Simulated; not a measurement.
## CdF2 (Fm-3m): vibrational entropy S against temperature, fitted and tested on a withheld row

System: CdF2 (Fm-3m), 1 Cd and 2 F in the cell. Cell as run: a = 3.746, b = 3.746, c = 3.746 Å, angles 60.0, 60.0, 60.0°, 3 atoms. From the study “CdF2 (Fm-3m): phonons and vibrational spectra”.

Method: DFT LDA, scalar-relativistic, plane waves, PAW. Settings shared by all rows: cutoff 420 eV, 8×8×8 k-mesh, 4×4×4 q-mesh, fixed occupations. The program's warnings: phonon interpolation lacks quadrupole term. Without the field, the optical modes at Γ span 237 to 319 cm⁻¹. With the macroscopic field of the longitudinal modes the top of the zone-centre spectrum lies at 390 cm⁻¹, against 319 cm⁻¹ without it. These are harmonic frequencies at zero temperature: anharmonic shifts, linewidths and thermal expansion are left out.

Harmonic thermodynamic functions per atom, from the density of states. Interpolated from a 4×4×4 q mesh.

Results; the value marked ? is withheld:

| temperature (K) | vibrational entropy S (J/mol-atom/K) |
| --- | --- |
| 0 | 0.00 |
| 50 | 2.03 |
| 100 | 7.47 |
| 200 | 18.45 |
| 300 | 26.95 |
| 400 | 33.51 |
| 500 | 38.78 |
| 600 | 43.16 |
| 700 | ? |
| 800 | 50.17 |
| 900 | 53.07 |
| 1000 | 55.66 |

Q: What vibrational entropy S should the row at temperature = 700 K hold? Fit a suitable law to the other rows.

**Law.** At high temperature the harmonic entropy is S = 3R [ln(T/θ₀) + 1] + b/T², with kθ₀ the geometric mean of ħω, so S − 3R ln T is a straight line in 1/T² (3R = 24.943 J/(mol K), T in K). Only rows from 300 K up are used. In symbols, S − 3R ln T = c0 + c1 (10⁴/T²), with vibrational entropy S in J/mol-atom/K.

**Fit.** Least squares on 7 rows: the means are 0.0399084 for 10⁴/T² and -116.244 for S − 3R ln T; the sums about the means are Sxx = 0.00797109 and Sxy = 0.10422. So c1 = Sxy/Sxx = 13.0748 and c0 = -116.244 − c1 × 0.0399084 = -116.766.

| temperature (K) | 10⁴/T² | S − 3R ln T | computed | fit | computed − fit |
| --- | --- | --- | --- | --- | --- |
| 300 | 0.11111 | -115.3217 | 26.95 | 26.958 | -0.008 |
| 400 | 0.0625 | -115.9375 | 33.51 | 33.499 | 0.011 |
| 500 | 0.04 | -116.2335 | 38.78 | 38.770 | 0.010 |
| 600 | 0.027778 | -116.4012 | 43.16 | 43.158 | 0.002 |
| 800 | 0.015625 | -116.5669 | 50.17 | 50.175 | -0.005 |
| 900 | 0.012346 | -116.6049 | 53.07 | 53.070 | 0.000 |
| 1000 | 0.01 | -116.6429 | 55.66 | 55.668 | -0.008 |

The intercept is 3R (1 − ln θ₀), so θ₀ = exp(1 − c0/3R) = 293 K, or 204 cm⁻¹.

**Prediction.** At temperature = 700 K, 10⁴/T² = 0.020408, the fit gives S − 3R ln T = -116.4992, so the law predicts 46.907 J/mol-atom/K. The computed value is 46.91 J/mol-atom/K, within one unit of its last digit of the prediction. The row lies between fitted rows, so this is an interpolation.

Measured cost: 2.1 min on 4 threads of Arm Neoverse V1, shared host (DFPT phonons, LDA, CdF2, 3 atoms, k-mesh 8×8×8, cutoff 420 eV, q-mesh 4×4×4).

[Hosts, paths, dates, database ids (printed as entryN), source tags and the programs' standing remarks are cut or masked in the printed files.]
